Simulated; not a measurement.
# Bands by layer and vacuum level of the (111) face of CsCl-type MgRh (slab Mg6Rh5)

How far below the vacuum do the levels of the (111) face of CsCl-type MgRh (slab Mg6Rh5) lie, and where along the normal do they sit?

Program: an electronic-structure code. Level of theory: DFT, PBEsol, plane-wave PAW, default files, scalar-relativistic, in the first sound run; inputs show where later runs differ. Results are calculated unless marked as measured.

### 1. The starting structure

It takes space group Pm-3m (No. 221, cubic). The conventional cell has a = 3.099 Å, b = 3.099 Å, c = 3.099 Å, α = 90.00°, β = 90.00°, γ = 90.00°. Nearest to Rh lie 8 Mg at 2.68 Å. Nearest to Mg lie 8 Rh at 2.68 Å. Farther neighbours are not listed.

### 2. The crystal that the slab is cut from

The crystal itself, as given and without relaxation, is the reference for what the surface changes.

input.yaml

```yaml
crystal:
  lattice:
    - [3.0992, 0.0, 0.0]
    - [0.0, 3.0992, 0.0]
    - [0.0, 0.0, 3.0992]
  atoms:
    - { symbol: Rh, position: [0.5, 0.5, 0.5] }
    - { symbol: Mg, position: [0.0, 0.0, 0.0] }
kpoints:
  mp_grid: { grid: [8, 8, 8] }
scf:
  occupations: { method: fermi_dirac, width: 0.05 }
  n_extra_bands: 4
hamiltonian:
  xc: pbesol
  pseudopotentials: { kind: paw }
output:
  forces: true
  stress: true
```

On the command line:

```bash
$ dft run input.yaml --threads 4 --pin off --max-ram 14336MiB --backend cpu --events-out ev --progress --plain --runs-dir out
```

Numbers of over 12 decimals in the logs are rounded to 6 here.

Log:

```text
scf.n_extra_bands = 4 over 14 filled bands (N_el = 27.0): the run solves 18 bands
Engine: dft, aarch64-unknown-linux-gnu
Pseudopotentials: kind: paw
Pseudopotential: Rh, paw, valence charge 17, recommended cutoff 420 eV (normal), Rh.paw
Pseudopotential: Mg, paw, valence charge 10, recommended cutoff 420 eV (normal), Mg.paw
Functional definition: PBEsol
  exchange = pbesol_x
  correlation = pbesol_c
Crystal: 2 atoms, lattice volume = 29.768 Å³
Basis set: ecut = 420 eV, 587 PW (Γ), exchange–correlation on 48×48×48 points (8 copies of the dense FFT grid, shifted against one another)
Bands: 18, of which v1, the nominal top of the filled ones, is band 14 counted from 1 (13 counted from 0)
Symmetry: 48 space group operations
Space group: Pm-3m (ITA 221), of the structure as read, at distance tolerance 3.1e-5 Å
k-points: 35 of 512
Non-local potential: Rh, projectors of the file, l = 0: 3, l = 1: 2, l = 2: 2, l = 3: 1
Non-local potential: Mg, projectors of the file, l = 0: 3, l = 1: 2, l = 2: 1
PAW form: soft (Blöchl's): semilocal exchange-correlation on the pseudo side does not see the compensation charge
PAW frozen core: Rh, regenerated for the run's functional, and the local potential with it (the file was generated under x = pbe(κ = 0.804, μ = 0.219515), c = pbe(β = 0.066725))
PAW frozen core: Mg, regenerated for the run's functional, and the local potential with it (the file was generated under x = pbe(κ = 0.804, μ = 0.219515), c = pbe(β = 0.066725))
PAW one-centre angular grid: Rh, 590 points (default); XC on 64 Gauss nodes
PAW one-centre angular grid: Mg, 110 points (default); XC on 64 Gauss nodes
Initial density: superposition of atomic densities (neutral atoms: chi_scale 0, normalization atom), corrected by the library's trained network
Initial wavefunctions: pseudopotential atomic-orbital guess
Functional: x = pbesol(κ = 0.804, μ = 0.123457), c = pbesol(β = 0.046)
SCF iter   1: F=—  HF=-8251.548776 eV  |F-HF|=—  |Δ(HF+E_count)|=         —  Δρ=6.16e-3  dr2=9.64e-3  ethr=1.77e-3  ⟨swp⟩=5.2  Hψ=2807  notcnv=0
preconditioner: auto → none  [metal: Δε(μ)=0.039 eV  Ē_g=8.961 eV  σ=0.050 eV  W_gap=0.19  n_scr=6 (ndim 8)  ℏωp=22.6 eV  f_vac=0.000  D(μ)=2.25/eV (n_scr^D=26)  sad-step TF]
SCF iter   2: F=—  HF=-8251.547940 eV  |F-HF|=—  |Δ(HF+E_count)|=   8.35e-4  Δρ=3.14e-3  dr2=2.69e-3  ethr=3.57e-5  ⟨swp⟩=2.2  Hψ=1081  notcnv=0
SCF iter   3: F=—  HF=-8251.547332 eV  |F-HF|=—  |Δ(HF+E_count)|=   6.08e-4  Δρ=2.69e-4  dr2=1.10e-5  ethr=9.96e-6  ⟨swp⟩=2.3  Hψ=849  notcnv=0
SCF iter   4: F=—  HF=-8251.547334 eV  |F-HF|=—  |Δ(HF+E_count)|=   2.20e-6  Δρ=6.08e-5  dr2=6.04e-7  ethr=4.09e-8  ⟨swp⟩=2.5  Hψ=1097  notcnv=0
iter 5 did not close the SCF: its close was put off for the readings that it lacked (scf_convergence_deferred on its scf_iter line)
SCF iter   5: F=-8251.547334 eV  HF=-8251.547334 eV  |F-HF|=4.62e-10  |Δ(HF+E_count)|=   6.16e-8  Δρ=8.80e-6  dr2=8.52e-9  ethr=2.24e-9  ⟨swp⟩=2.2  Hψ=1060  notcnv=0
SCF iter   6: F=-8251.547334 eV  HF=-8251.547334 eV  |F-HF|=3.57e-10  |Δ(HF+E_count)|=  5.31e-10  Δρ=1.23e-6  dr2=4.14e-10  ethr=3.16e-11  ⟨swp⟩=1.2  Hψ=1866  notcnv=0
SCF 1 converged in 6 iterations: F = -8251.547334 eV  dr2 = 4.14e-10
  greatest PAW one-centre occupation: 1.000 electrons in one spin orbital (limit 2), on the Mg atom at site 1 (counted from 0), in its partial waves of l = 0
SCF converged after 6 iterations
Free energy (F): -8251.547334 eV
Harris-Foulkes:  -8251.547334 eV  (|F-HF|=3.57e-10)
Internal energy: -8251.529657 eV  (E = F + TS)
E sigma→0 (E₀):  -8251.538496 eV
Entropy (-TS):   -0.017677 eV (-8.839 meV/atom)
Fermi energy:    13.701630 eV
--- Per-component energies (eV) ---
  E_band       = -465.238547
  E_kinetic    = 653.126579
  E_local      = -3255.819517  (includes V_loc(G=0)·N_el)
  E_nonlocal   = 455.457305
  E_hartree    = 1148.754861
  E_xc         = -250.040463
  E_vxc        = -316.143439  (∫ρ·V_xc dr)
  E_paw        = -3805.874635  (= ΣΔE_a)
  E_vpaw       = -299.370611  (= ΣTr[D̂ρ^β])
  E_aug_tail   = 0.000840  (compensation charges beyond the density's cutoff)
  E_ewald      = -3197.469689
  E_core_change = 0.335062  (= ΣΔE_core)
  E_smearing   = -0.017677  (= −TS)
  E_closure    = 0.000000  (closes the sum)
  Σ components = -8251.547334   (vs F -8251.547334, Δ=0.00e0)
--- Forces (eV/Å), atoms counted from 1 ---
  atom   1  Rh     0.00000000     0.00000000     0.00000000
  atom   2  Mg    -0.00000000     0.00000000     0.00000000
  max |Σ_I F_I| component: 1.30e-28 eV/Å
--- Stress (GPa, compression-positive) ---
       -1.782922       0.000000       0.000000
        0.000000      -1.782922       0.000000
        0.000000       0.000000      -1.782922
  P = ⅓ Tr σ = -1.7829 GPa (-17.829 kbar)
```

Wall time 1 s (4 threads of Arm Neoverse V1, shared host); peak memory 0.29 GiB.

This step gave:

- free energy: -8251.5473 eV
- energy at zero smearing: -8251.5385 eV
- smearing term TS: 0.01768 eV
- Fermi energy: 13.70 eV
- symmetry operations: 48
- pressure: -1.783 GPa

At -1.8 GPa the cell is away from the equilibrium volume of this level: left free, it would shrink.

### 3. Relaxing the atoms

System of this step: Mg6Rh5. The cell holds 11 atoms: 6 Mg and 5 Rh. Its edges and angles: a = 4.383 Å, b = 4.383 Å, c = 22.947 Å, α = 90.0°, β = 90.0°, γ = 60.0°. It derives from MgRh. How the cell was made: not stoichiometric; both faces alike. Regions: L1, 1 atom (1 Mg); L2, 1 atom (1 Rh); L3, 1 atom (1 Mg); mid, 3 atoms (2 Mg and 1 Rh); rest, 5 atoms (3 Rh and 2 Mg). Vacuum lies along c.

Levels and vacuum steps follow bond lengths, so the atoms are relaxed first. 5 atoms are held to stand for the bulk.

input.yaml

```yaml
crystal:
  lattice:
    - [4.3829306725, 0.0, 0.0]
    - [2.1914653363, 3.7957293054, 0.0]
    - [0.0, 0.0, 22.9466197714]
  atoms:
    - { symbol: Mg, position: [0.0, 0.0, 0.694944176] }
    - { symbol: Rh, position: [0.333333333, 0.333333333, 0.655955341] }
    - { symbol: Mg, position: [0.666666667, 0.666666667, 0.616966506] }
    - { symbol: Rh, position: [0.0, 0.0, 0.57797767] }
    - { symbol: Mg, position: [0.333333333, 0.333333333, 0.538988835] }
    - { symbol: Rh, position: [0.666666667, 0.666666667, 0.5] }
    - { symbol: Mg, position: [0.0, 0.0, 0.461011165] }
    - { symbol: Rh, position: [0.333333333, 0.333333333, 0.42202233] }
    - { symbol: Mg, position: [0.666666667, 0.666666667, 0.383033494] }
    - { symbol: Rh, position: [0.0, 0.0, 0.344044659] }
    - { symbol: Mg, position: [0.333333333, 0.333333333, 0.305055824] }
kpoints:
  mp_grid: { grid: [12, 12, 1] }
scf:
  occupations: { method: fermi_dirac, width: 0.05 }
  n_extra_bands: 10
hamiltonian:
  xc: pbesol
  pseudopotentials: { kind: paw }
output:
  forces: true
  write_potential: true
  volumetric_format: []
relax:
  f_tol: 0.03
  max_steps: 45
  constraints: [{ sites: [3, 4, 5, 6, 7] }]
```

Log:

```text
[...]
Crystal: 11 atoms, lattice volume = 381.750 Å³
Basis set: ecut = 420 eV, 7487 PW (Γ), exchange–correlation on 60×60×320 points (8 copies of the dense FFT grid, shifted against one another)
Bands: 83, of which v1, the nominal top of the filled ones, is band 73 counted from 1 (72 counted from 0)
Symmetry: 12 space group operations
[...]
k-points: 19 of 144
[...]
SCF iter   1: F=—  HF=-43167.489849 eV  |F-HF|=—  |Δ(HF+E_count)|=         —  Δρ=5.24e-3  dr2=1.09e0  ethr=1.77e-3  ⟨swp⟩=8.2  Hψ=6466  notcnv=0  defer=8
[...]
SCF iter   7: F=-43167.412854 eV  HF=-43167.412854 eV  |F-HF|=5.24e-8  |Δ(HF+E_count)|=   1.26e-5  Δρ=7.98e-6  dr2=4.61e-7  ethr=1.30e-9  ⟨swp⟩=9.3  Hψ=12369  notcnv=0
SCF 1 converged in 7 iterations: F = -43167.412854 eV  dr2 = 4.61e-7
[...]
relax step   1: F+E_penalty+E_count = -43167.41285358 eV  Δ(F+E_penalty+E_count) = +0.000e0 eV  max|allowed force component| = 4.443e-1 eV/Å  Δτ_max = 0.0000 Å  (7 SCF iters, dr2 threshold 2.25e-5 eV, accepted)
[...]
iter 1 solved again at ethr=1.77e-4 eV; its pass at ethr=3.10e-3 eV (dr2=2.57e-1 eV) is discarded
[...]
SCF iter   6: F=-43167.460464 eV  HF=-43167.460462 eV  |F-HF|=1.69e-6  |Δ(HF+E_count)|=   3.19e-6  Δρ=2.79e-5  dr2=4.90e-6  ethr=8.51e-9  ⟨swp⟩=11.9  Hψ=14600  notcnv=0
SCF 2 converged in 6 iterations: F = -43167.460464 eV  dr2 = 4.90e-6
relax step   2: F+E_penalty+E_count = -43167.46046388 eV  Δ(F+E_penalty+E_count) = -4.761e-2 eV  max|allowed force component| = 4.514e-2 eV/Å  Δτ_max = 0.1013 Å  (6 SCF iters, dr2 threshold 1.23e-5 eV, accepted)
SCF iter   1: F=—  HF=-43167.461081 eV  |F-HF|=—  |Δ(HF+E_count)|=         —  Δρ=4.99e-4  dr2=1.81e-3  ethr=2.15e-5  ⟨swp⟩=3.1  Hψ=2861  notcnv=0  defer=34
[...]
SCF iter   6: F=-43167.461358 eV  HF=-43167.461358 eV  |F-HF|=8.25e-8  |Δ(HF+E_count)|=   1.91e-7  Δρ=3.31e-6  dr2=6.77e-8  ethr=6.90e-11  ⟨swp⟩=8.7  Hψ=11684  notcnv=0
SCF 3 converged in 6 iterations: F = -43167.461358 eV  dr2 = 6.77e-8
relax step   3: F+E_penalty+E_count = -43167.46135838 eV  Δ(F+E_penalty+E_count) = -8.945e-4 eV  max|allowed force component| = 3.188e-3 eV/Å  Δτ_max = 0.0114 Å  (6 SCF iters, accepted)
NSCF: frozen V_eff on 19 k-points
the band table was solved once a step of the walk had ended and its energy, with any forces and stress, was formed, with the checks that follow a solve (7848 applications of the Hamiltonian). They found nothing against the state; the energy, forces and stress were not computed again (output.eigenvalues in the input reference)
WARN: The output density's exchange-correlation potential varies sharply where the density is thin. Do not read a vacuum level from v_tot or v_xc, or from such a field of the output density. On a cell that repeats whose density bears no net charge and no dipole along the vacuum's axis use v_es (v_loc + v_h of the components); under efield.dipole_correction with no amplitude use v_es + v_field, which holds any externa [...]
SCF converged after 6 iterations
Free energy (F): -43167.461358 eV
[...]
Internal energy: -43167.418057 eV  (E = F + TS)
E sigma→0 (E₀):  -43167.439708 eV
Entropy (-TS):   -0.043301 eV (-3.936 meV/atom)
Fermi energy:    3.783195 eV
[...]
--- Forces (eV/Å), atoms counted from 1 ---
  atom   1  Mg     0.00000000    -0.00000000     0.00237619
  atom   2  Rh     0.00000000    -0.00000000     0.00113457
  atom   3  Mg    -0.00000000     0.00000000     0.00318841
  atom   4  Rh     0.00000000    -0.00000000     0.09421440
  atom   5  Mg     0.00000000    -0.00000000    -0.30263022
  atom   6  Rh     0.00000000     0.00000000     0.00000000
  atom   7  Mg    -0.00000000     0.00000000     0.30263022
  atom   8  Rh    -0.00000000     0.00000000    -0.09421440
  atom   9  Mg     0.00000000    -0.00000000    -0.00318841
  atom  10  Rh    -0.00000000     0.00000000    -0.00113457
  atom  11  Mg    -0.00000000     0.00000000    -0.00237619
  max |Σ_I F_I| component: 2.43e-17 eV/Å
--- Band table (eV; the first three rows and the last of 19) ---
  k-point 0: bands = [... 69 lower, 3.4001, 3.4001, 4.0907, 4.1034, 4.1034, 5.6881, 6.8652, 7.6037, ... 6 higher]
  k-point 1: bands = [... 69 lower, 3.3718, 3.4045, 3.9536, 4.0932, 4.2371, 5.7922, 6.9365, 7.6328, ... 6 higher]
  k-point 2: bands = [... 69 lower, 3.2933, 3.4351, 3.6196, 4.0627, 4.5240, 5.9886, 6.4441, 6.9601, ... 6 higher]
  k-point 18: bands = [... 69 lower, 3.0747, 3.0747, 3.0855, 3.6877, 3.7287, 3.7287, 4.7414, 4.7414, ... 6 higher]
--- Relaxed structure (3 steps of the walk, 3 accepted, 0 SCFs on fresh bases) ---
  F+E_penalty+E_count = -43167.46135838 eV   max|allowed force component| = 3.188e-3 eV/Å
  atoms:
    - { symbol: Mg, position: [-2.2709107320115743e-17, -2.3610653975552915e-17, 0.692618] }
    - { symbol: Rh, position: [0.333333, 0.333333, 0.651902] }
    - { symbol: Mg, position: [0.666667, 0.666667, 0.616316] }
    - { symbol: Rh, position: [-2.2709107320115743e-17, -2.2709107320115743e-17, 0.577978] }
    - { symbol: Mg, position: [0.333333, 0.333333, 0.538988835] }
    - { symbol: Rh, position: [0.666667, 0.666667, 0.5] }
[...]
- { symbol: Rh, position: [0.333333, 0.333333, 0.42202233] }
    - { symbol: Mg, position: [0.666667, 0.666667, 0.383684] }
[...]
- { symbol: Mg, position: [0.333333, 0.333333, 0.307382] }
```

Run time: 29 s. Hardware: 4 threads; peak memory 1.2 GiB.

Relaxation path:

```csv
step,energy less that of the first step (eV),largest force component (eV/Å)
1,0.0000,0.4443
2,-0.0476,0.0451
3,-0.0485,0.0032
```

The run keeps the 12 symmetry operations that it works with, so distortions that break them were not tested.

The atoms that moved most (Å):

```csv
atom,dx,dy,dz,length
Rh10,0.000,0.000,0.093,0.093
Rh2,0.000,0.000,-0.093,0.093
Mg11,0.000,0.000,0.053,0.053
Mg1,0.000,0.000,-0.053,0.053
Mg3,0.000,0.000,-0.015,0.015
Mg9,0.000,0.000,0.015,0.015
```

The relaxed structure:

```cif
data_structure
_symmetry_space_group_name_H-M 'P 1'
_symmetry_Int_Tables_number 1
_cell_length_a 4.3829
_cell_length_b 4.3829
_cell_length_c 22.9466
_cell_angle_alpha 90.000
_cell_angle_beta 90.000
_cell_angle_gamma 60.000
_cell_volume 381.75
loop_
_atom_site_label
_atom_site_type_symbol
_atom_site_fract_x
_atom_site_fract_y
_atom_site_fract_z
_atom_site_occupancy
Mg1 Mg 0.00000 0.00000 0.69262 1
Rh2 Rh 0.33333 0.33333 0.65190 1
Mg3 Mg 0.66667 0.66667 0.61632 1
Rh4 Rh 0.00000 0.00000 0.57798 1
Mg5 Mg 0.33333 0.33333 0.53899 1
Rh6 Rh 0.66667 0.66667 0.50000 1
Mg7 Mg 0.00000 0.00000 0.46101 1
Rh8 Rh 0.33333 0.33333 0.42202 1
Mg9 Mg 0.66667 0.66667 0.38368 1
Rh10 Rh 0.00000 0.00000 0.34810 1
Mg11 Mg 0.33333 0.33333 0.30738 1
```

This step gave:

* free energy: -43167.4614 eV
* energy at zero smearing: -43167.4397 eV
* smearing term TS: 0.04330 eV
* Fermi energy: 3.783 eV
* symmetry operations: 12
* work function, upper face: 3.624 eV
* work function, lower face: 3.624 eV

The relaxation ends 4.4 meV an atom lower, with a largest force component of 0.0032 eV/Å on the free atoms.

### 4. Layer-resolved bands, DOS and potential

The main run: bands along the zone's path, each state's share in the top and middle regions, the DOS and the planar potential.

input.yaml

```yaml
crystal:
  lattice:
    - [4.3829306725, 0.0, 0.0]
    - [2.1914653363, 3.7957293054, 0.0]
    - [0.0, 0.0, 22.9466197714]
  atoms:
    - { symbol: Mg, position: [0.0, 0.0, 0.6926176114] }
    - { symbol: Rh, position: [0.3333333333, 0.3333333333, 0.6519022021] }
    - { symbol: Mg, position: [0.6666666667, 0.6666666667, 0.6163157244] }
    - { symbol: Rh, position: [0.0, 0.0, 0.57797767] }
    - { symbol: Mg, position: [0.3333333333, 0.3333333333, 0.538988835] }
    - { symbol: Rh, position: [0.6666666667, 0.6666666667, 0.5] }
    - { symbol: Mg, position: [0.0, 0.0, 0.461011165] }
    - { symbol: Rh, position: [0.3333333333, 0.3333333333, 0.42202233] }
    - { symbol: Mg, position: [0.6666666667, 0.6666666667, 0.3836842756] }
    - { symbol: Rh, position: [0.0, 0.0, 0.3480977979] }
    - { symbol: Mg, position: [0.3333333333, 0.3333333333, 0.3073823886] }
kpoints:
  mp_grid: { grid: [12, 12, 1] }
scf:
  occupations: { method: fermi_dirac, width: 0.05 }
  n_extra_bands: 12
hamiltonian:
  xc: pbesol
  pseudopotentials: { kind: paw }
output:
  forces: true
  write_potential: true
  volumetric_format: []
  dos:
    projected: true
    de: 0.05
    e_range: [-30, 12]
    method: { smearing: { sigma: 0.15, scheme: gaussian } }
  eigenstates:
    kpoints:
      - [-0.33333333, 0.33333333, 0.0]
      - [-0.375, 0.3125, 0.0]
      - [-0.41666667, 0.29166667, 0.0]
      - [-0.45833333, 0.27083333, 0.0]
      - [0.5, 0.25, 0.0]
      - [0.45833333, 0.22916667, 0.0]
      # [... 30 more points ...]
      - [-0.375, 0.25, 0.0]
      - [-0.35416667, 0.29166667, 0.0]
    e_range: [-8.0, 4.0]
    unfold:
      supercell_matrix: [[1, 0, 0], [0, 1, 0], [0, 0, 1]]
      layers:
        axis: 3
        edges: [0.133065, 0.402853, 0.404528, 0.595472, 0.597146, 0.866935]
```

Log:

```text
[...]
Crystal: 11 atoms, lattice volume = 381.750 Å³
Basis set: ecut = 420 eV, 7487 PW (Γ), exchange–correlation on 60×60×320 points (8 copies of the dense FFT grid, shifted against one another)
Bands: 85, of which v1, the nominal top of the filled ones, is band 73 counted from 1 (72 counted from 0)
Symmetry: 12 space group operations
[...]
k-points: 19 of 144
[...]
SCF iter   1: F=—  HF=-43167.535495 eV  |F-HF|=—  |Δ(HF+E_count)|=         —  Δρ=4.91e-3  dr2=9.72e-1  ethr=1.77e-3  ⟨swp⟩=8.5  Hψ=6756  notcnv=0  defer=10
[...]
SCF iter   8: F=-43167.461358 eV  HF=-43167.461358 eV  |F-HF|=1.86e-7  |Δ(HF+E_count)|=   2.54e-7  Δρ=3.02e-6  dr2=4.34e-8  ethr=6.90e-11  ⟨swp⟩=19.4  Hψ=13137  notcnv=0
SCF 1 converged in 8 iterations: F = -43167.461358 eV  dr2 = 4.34e-8
[...]
SCF converged after 8 iterations
Free energy (F): -43167.461358 eV
[...]
Internal energy: -43167.418057 eV  (E = F + TS)
E sigma→0 (E₀):  -43167.439708 eV
Entropy (-TS):   -0.043301 eV (-3.936 meV/atom)
Fermi energy:    3.783397 eV
[...]
--- Forces (eV/Å), atoms counted from 1 ---
  atom   1  Mg     0.00000000    -0.00000000     0.00239982
  atom   2  Rh    -0.00000000    -0.00000000     0.00115528
  atom   3  Mg    -0.00000000     0.00000000     0.00319194
  atom   4  Rh     0.00000000    -0.00000000     0.09424566
  atom   5  Mg     0.00000000    -0.00000000    -0.30262750
  atom   6  Rh    -0.00000000     0.00000000    -0.00000000
  atom   7  Mg    -0.00000000     0.00000000     0.30262750
  atom   8  Rh    -0.00000000     0.00000000    -0.09424566
  atom   9  Mg     0.00000000    -0.00000000    -0.00319194
  atom  10  Rh     0.00000000     0.00000000    -0.00115528
  atom  11  Mg    -0.00000000     0.00000000    -0.00239982
  max |Σ_I F_I| component: 5.72e-17 eV/Å
--- Band table (eV; the first three rows and the last of 19) ---
  k-point 0: bands = [... 69 lower, 3.4003, 3.4003, 4.0909, 4.1036, 4.1036, 5.6883, 6.8659, 7.6039, ... 8 higher]
  k-point 1: bands = [... 69 lower, 3.3720, 3.4047, 3.9538, 4.0935, 4.2373, 5.7924, 6.9373, 7.6330, ... 8 higher]
  k-point 2: bands = [... 69 lower, 3.2936, 3.4353, 3.6199, 4.0629, 4.5242, 5.9888, 6.4443, 6.9603, ... 8 higher]
  k-point 18: bands = [... 69 lower, 3.0749, 3.0749, 3.0857, 3.6879, 3.7289, 3.7289, 4.7415, 4.7415, ... 8 higher]
```

Elapsed: 31 s, on 4 threads; peak memory 1.4 GiB; 2 min of CPU time.

This step gave:

* zero of energy: Fermi level
* share of occupied states in no projected shell: 0.0295 of the occupied states in the window
* DOS at the Fermi level: 5.455 states/eV/cell
* work function, upper face: 3.623 eV
* work function, lower face: 3.623 eV

[end of part 1 of 3]

[Logs are printed without paths, hosts, clocks, repeated set-up lines and the standing remarks that a program may print on its own settings, such as how far it seeks lower states.]

[Hosts, paths, dates, database ids (printed as entryN), source tags and the programs' standing remarks are cut or masked in the printed files.]

[Maps of the electrostatic potential energy from the program leave out the sawtooth potential of an applied field or a dipole correction, so their vacuum need not be flat; work functions include it.]
